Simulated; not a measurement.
# Charge state −1 of Mo_Al in AlN (F-43m), part 2 of 2

One charge state (−1) of a substitutional impurity in AlN (F-43m), run in a cell of 54 host atoms with 1 Al taken out and 1 Mo put in.

Plane-wave PAW DFT, r2SCAN; relaxation and single points of a defect supercell at fixed charge in a uniform background.

So far: The structure; Geometry, r2SCAN.

### 3. Single point on the relaxed structure

Level of this step: plane-wave PAW DFT, r2SCAN; single point of a charged defect supercell on the structure relaxed with r2SCAN; PAW set soft_1.

Defect states can disperse in a cell of this size, so the energy is taken again at a 2×2×2 shifted mesh, on the relaxed structure. This run also reports how far each state near the gap is spread, and the spin density at the nuclei.

The sampling is now a 2×2×2 shifted mesh.

Input file qm1_M2.point/input.yaml:

```yaml
crystal:
  checkpoint: "../qm1_M2.relax.run"
  host: checkpoint
total_charge: -1
basis:
  ecutwfc: 500
  xc_grid: 2
hamiltonian:
  xc: r2scan
  pseudopotentials: { kind: paw, paw: { folder: soft_1 } }
kpoints:
  mp_grid: { grid: [2, 2, 2], shift: [0.5, 0.5, 0.5] }
magnetization:
  spin_polarized: true
  initial_magnetization: 2
  spin_locking: { lock_magnetization: hard }
scf:
  occupations: { method: fermi_dirac, width: 0.01 }
  max_iter: 60
output:
  forces: true
  eigenvalues: true
  charged_corrections:
    epsilon: 4.64
    static_epsilon: 8.51
    defect_position: [0.333333, 0.666667, 0.666667]
  eigenstates: { localisation: true }
  populations: true
  efg: {}
checkpoint:
  read: "../qm1_M2.relax.run"
  write: "../qm1_M2.point.run"
  compress: false
  write_wavefunctions: false
  write_every: 100000
```

Command:

```bash
$ dft run input.yaml --threads 4 --pin off --max-ram 7536MiB --backend cpu --events-out ev --progress --plain --runs-dir out
```

Numbers of over 12 decimals in the logs are rounded to 6 here.

Log:

```text
[...]
crystal.checkpoint: the structure is that of <dir>, a `relax` run, at its step 10: its result, under r2scan at a charge of -1 e; 54 atoms read, 1 with a starting moment; crystal.structure_sha256 for this input is
Mo: output.efg is read without spin–orbit coupling, which moves field gradients at and beside such atoms by some per cent and up to a factor of two; PAW files take it under magnetization.noncollinear and magnetization.spin_orbit
[...]
Crystal: 54 atoms, lattice volume = 563.102 Å³
Basis set: ecut = 500 eV, 14331 PW (Γ), exchange–correlation on 144×144×144 points (8 copies of the dense FFT grid, shifted against one another)
Bands: 169, of which v1, the nominal top of the filled ones, is band 114 counted from 1 (113 counted from 0)
Symmetry: 1 space group operations
[...]
k-points: 4 of 8 (time reversal used)
[...]
Stability of the state it starts from, as read at its close in the collinear treatment: not read, because the mixer in use, unlike msr1, does not test its closes by its own steps (another_mixer); its run was given moments
Starting moments: Σ|m| = 2 μB on 1 of 54 sites; this step starts from the density that it was given
[...]
SCF iter  10: F=-29478.515718 eV  HF=-29478.515718 eV  |F-HF|=9.85e-9  |Δ(HF+E_count)|=   9.86e-8  Δρ=1.58e-6 (↑1.54e-6 ↓1.58e-6)  dr2=3.53e-8  dr2_τ=5.28e-10  dr2_m=1.28e-9  M=2.000 μB ∫|m|=3.020 μB  ethr=4.39e-11  ⟨swp⟩=11.5  Hψ=6341  notcnv=0
SCF 1 converged in 10 iterations: F = -29478.515718 eV  dr2 = 3.53e-8
[...]
this state was not tested for a lower state beside it, because the mixer in use, unlike msr1, does not test its closes by its own steps (another_mixer; see scf.mixing.algorithm and scf.lower_state_search)
SCF converged after 10 iterations
Magnetization: 2.0000 μB (115.0000 up, 113.0000 down)
Absolute magnetization: 3.0355 μB (∫|ρ↑−ρ↓|, with the PAW one-centre terms)
[...]
Per-site moments (μB) at R_I (Å): [(0.000404152, 0.772017), (0.000427416, 0.779277), (-0.000218142, 0.779387), [... 51 left out ...]
Free energy (F): -29478.515718 eV
[...]
Internal energy: -29478.515718 eV  (E = F + TS)
E sigma→0 (E₀):  -29478.515718 eV
Fermi energy:    10.771207 (↑ 10.525157, ↓ 10.828541) eV
[...]
--- Forces (eV/Å), atoms counted from 1 ---
  atom   1  Al     0.06125784    -0.00357724     0.10424700
  atom   2  N     -0.04441632    -0.01451367    -0.04526801
  [... 10 atoms left out ...]
  atom  13  Al     0.13861815    -0.04603198    -0.11748143
  [... 4 atoms left out ...]
  atom  18  N      0.00674873     0.20683802    -0.09067294
  [... 6 atoms left out ...]
  atom  25  Al    -0.08061249     0.10463122    -0.05492471
  [... 4 atoms left out ...]
  atom  30  N     -0.05398415    -0.07325495    -0.14661354
  atom  31  Al     0.10374393     0.11660103     0.08188395
  [... 2 atoms left out ...]
  atom  34  N      0.04349871     0.20492434    -0.03485561
  atom  35  Mo    -0.12000521    -0.51543597     0.20020768
  atom  36  N      0.06025680     0.02240736     0.01799395
  [... 14 atoms left out ...]
  atom  51  Al    -0.01963128     0.02764812     0.09285482
  [... 1 atom left out ...]
  atom  53  Al    -0.01570717     0.03019379    -0.01740356
  [... 1 atom left out ...]
  max |Σ_I F_I| component: 6.65e-3 eV/Å
--- PAW observables at the nuclei: V_zz in 10²¹ V/m², potentials from the cell's mean, atoms counted from 1 ---
  [... 24 lines on atoms farther from the defect left out ...]
  atom  13  Al V_zz =    -0.508131   η = 0.2054   by run symmetry: allowed
            electrostatic potential = -1231.189738 V   contact ρ = 10107.942414 e/Å³   contact ρ_s (e/Å³): all electrons -0.026557, valence -0.024635
  [... 8 lines on atoms farther from the defect left out ...]
  atom  18  N  V_zz =    -0.780815   η = 0.6693   by run symmetry: allowed
[...]
atom  25  Al V_zz =    -0.633143   η = 0.6296   by run symmetry: allowed
[...]
atom  30  N  V_zz =    +1.039362   η = 0.6581   by run symmetry: allowed
[...]
atom  31  Al V_zz =    -0.600044   η = 0.7752   by run symmetry: allowed
[...]
atom  34  N  V_zz =    -0.674713   η = 0.4161   by run symmetry: allowed
[...]
atom  35  Mo V_zz =   -10.757204   η = 0.7720   by run symmetry: allowed
[...]
atom  36  N  V_zz =    +1.019771   η = 0.6989   by run symmetry: allowed
[...]
atom  51  Al V_zz =    -1.309513   η = 0.1959   by run symmetry: allowed
[...]
atom  53  Al V_zz =    -0.613808   η = 0.7463   by run symmetry: allowed
[...]
--- Charged-cell corrections in eV (Makov–Payne, q = -1.000 e, ε = 4.640 of the electrons, 8.510 with the ions) ---
[...]
E_corr1          = +0.542727  (monopole, q²α_M/2εL)
  F Makov-Payne    = n/a  (the rows are of the electrons' constant alone; dft place-levels tells what screens the charge)
[...]
--- Band table (eV; the first three rows and the last of 8) ---
[...]
[... further k-points left out ...]
--- Löwdin populations: 54 sites ---
  site symbol       q [e]    m [muB]
     0     Al      1.8986     0.0016
     1      N      6.0543     0.0003
  [... 10 atoms left out ...]
    12     Al      1.9545     0.0484
  [... 4 atoms left out ...]
    17      N      5.9756    -0.0236
  [... 6 atoms left out ...]
    24     Al      1.9527     0.0623
  [... 4 atoms left out ...]
    29      N      5.9294     0.0323
    30     Al      1.9540     0.0637
  [... 2 atoms left out ...]
    33      N      6.0308     0.1043
    34     Mo     13.1433     1.7094
    35      N      5.9319     0.0320
  [... 14 atoms left out ...]
    50     Al      1.9423    -0.0361
  [... 1 atom left out ...]
    52     Al      1.9397    -0.0434
  [... 1 atom left out ...]
  spilling = 0.008264 (of n_electrons = 228.000000)
```

Elapsed: 1.9 min, on 4 threads of Arm Neoverse V1, shared host; peak memory 3 GiB.

Under r2SCAN at a 2×2×2 shifted mesh the largest force component on this structure is 0.52 eV/Å, so it isn't at rest in these settings.

From eigenstates.tsv, first k-point; energies on the run's zero. The participation number counts the atoms that a state is spread over, of 54; bands count from 0.

```csv
spin,band,energy (eV),occupation,participation,largest share on,share
down,107,6.698,1.00,24.5,N32,0.09
down,108,6.791,1.00,29.5,N50,0.07
down,109,6.813,1.00,28.4,N34,0.08
down,110,6.955,1.00,22.6,N50,0.11
down,111,6.987,1.00,17.9,N34,0.13
down,112,10.447,1.00,5.5,Mo35,0.40
down,113,11.393,0.00,6.6,Mo35,0.37
down,114,11.606,0.00,7.7,Mo35,0.34
down,115,11.873,0.00,4.0,Mo35,0.49
down,116,11.920,0.00,3.7,Mo35,0.51
down,117,12.265,0.00,47.5,Mo35,0.04
up,109,6.780,1.00,28.5,N50,0.07
up,110,6.917,1.00,27.7,N50,0.08
up,111,6.941,1.00,23.5,N50,0.11
up,112,9.489,1.00,2.7,Mo35,0.59
up,113,9.598,1.00,2.4,Mo35,0.64
up,114,10.032,1.00,5.9,Mo35,0.37
up,115,11.211,0.00,5.6,Mo35,0.39
up,116,11.548,0.00,6.4,Mo35,0.37
up,117,12.244,0.00,47.4,Al11,0.04
up,118,12.402,0.00,46.7,Mo35,0.04
up,119,12.440,0.00,45.4,Mo35,0.05
```

Under r2SCAN at the first k-point of a 2×2×2 shifted mesh, the highest filled state is spin down, spread over 5 of 54 atoms, and the lowest empty one, 0.76 eV above it, is spin up, spread over 6 of 54 atoms.

Valence electrons by atom (Löwdin), nearest atoms first, with the excess over far atoms of the same element, which can also hold differences between inequivalent host sites (the log counts sites from 0):

```csv
atom,distance from the centre (Å),electrons,excess
Mo35,0.27,13.143,-
N34,2.01,6.031,-0.027
N18,2.02,5.976,-0.082
N36,2.10,5.932,-0.126
N30,2.11,5.929,-0.128
Al51,3.02,1.942,0.042
Al13,3.04,1.955,0.054
Al31,3.08,1.954,0.054
```

The largest moments in the atoms' spheres: Mo35 0.92, N34 0.06, N30 0.03, N36 0.03, N26 0.03, N8 0.02 μB.

Isotropic hyperfine couplings from the contact spin densities (Fermi contact term with core polarisation, no dipolar part), the largest:

```csv
atom,isotope,distance from the centre (Å),contact spin density (e/Å³),A (MHz)
Mo35,95Mo,0.27,-1.33,28.7
Al47,27Al,3.10,0.157,13.6
Al53,27Al,3.09,0.153,13.2
Al23,27Al,3.13,0.145,12.5
Al29,27Al,3.13,0.142,12.3
N34,14N,2.01,0.381,9.1
Al17,27Al,3.12,0.0831,7.2
N26,14N,3.67,0.295,7.1
Al5,27Al,3.12,0.0807,7.0
Al51,27Al,3.02,0.0690,6.0
```

From the caveats of place-levels on the r2SCAN run of this state at a 2×2×2 shifted mesh, each cut to its opening words:

- charge −1 (2 μB): it parts from the run at its places by a charge that spreads by about 1.3 Å along one vector (1.3 Å or more is wide), by its potential at epsilon 4.64, taken [...]
- charge −1 (2 μB): its alignment with the host at atomic sites is doubtful: the mean over the far sites moves by +0.1737 eV from their farther parts to their nearer, more than [...]
- charge −1 (2 μB): flagged: stability check not made

### 4. Outcome

| Item | Value |
| --- | --- |
| charge | −1 |
| total moment | 2.00 μB, locked in the input |
| energy over the lowest state of this charge, uncorrected | 0.23 eV |
| energy gained in the first finished relaxation of this state as set up | 3.83 eV, from the randomly displaced start |
| largest displacement from the ideal sites | 0.27 Å |
| neighbours of Mo35 | N 1.98, N 1.99, N 2.08, N 2.26, Al 2.85, Al 2.85 Å |
| correction by place-levels, image charge and alignment (r2SCAN) | -0.16 eV |
| move of Mo35 off its site | 0.27 Å |
| highest filled state at the first k-point | spin down, spread over 5 of 54 atoms |
| lowest empty state at the first k-point | 0.76 eV above it, spin up, spread over 6 of 54 atoms |

In words: At charge −1 the cell relaxes by 3.83 eV from its start (a figure that depends in part on that start) in its first finished relaxation; after the last one (r2SCAN) atoms stand up to 0.27 Å from the ideal sites; at the first k-point the highest filled state is spread over 5 of 54 atoms and the lowest empty one lies 0.76 eV above it. place-levels (r2SCAN) holds charge −1 at 4 μB (lowest), 2 μB (0.23 eV over the lowest) and 0 μB (0.83 eV over the lowest), and puts (0/−1) at 3.79 eV above the valence top, with a gap of 3.92 eV. Another run of this charge, with another spin or start, lies 0.23 eV lower under r2SCAN at a 2×2×2 shifted mesh, so this is not the ground state. The energy fell by 3.831 eV from the randomly displaced start; against the sites as typed, Mo35 ends farthest off, by 0.27 Å, once the mean shift is taken out. Keep in mind: r2SCAN makes the gap too small and tends to spread out bound carriers; force components of up to 0.52 eV/Å remain in a run at the final settings.

[Logs are printed without paths, hosts, clocks, repeated set-up lines and the standing remarks that a program may print on its own settings, such as how far it seeks lower states.]

[Hosts, paths, dates, database ids (printed as entryN), source tags and the programs' standing remarks are cut or masked in the printed files.]

[A defect's name tells the site on which it was built; relaxed atoms can leave that site.]

[For some hosts the program warned that the k-mesh of the response run may be too coarse for force constants and the static dielectric constant; such warnings are not shown here.]
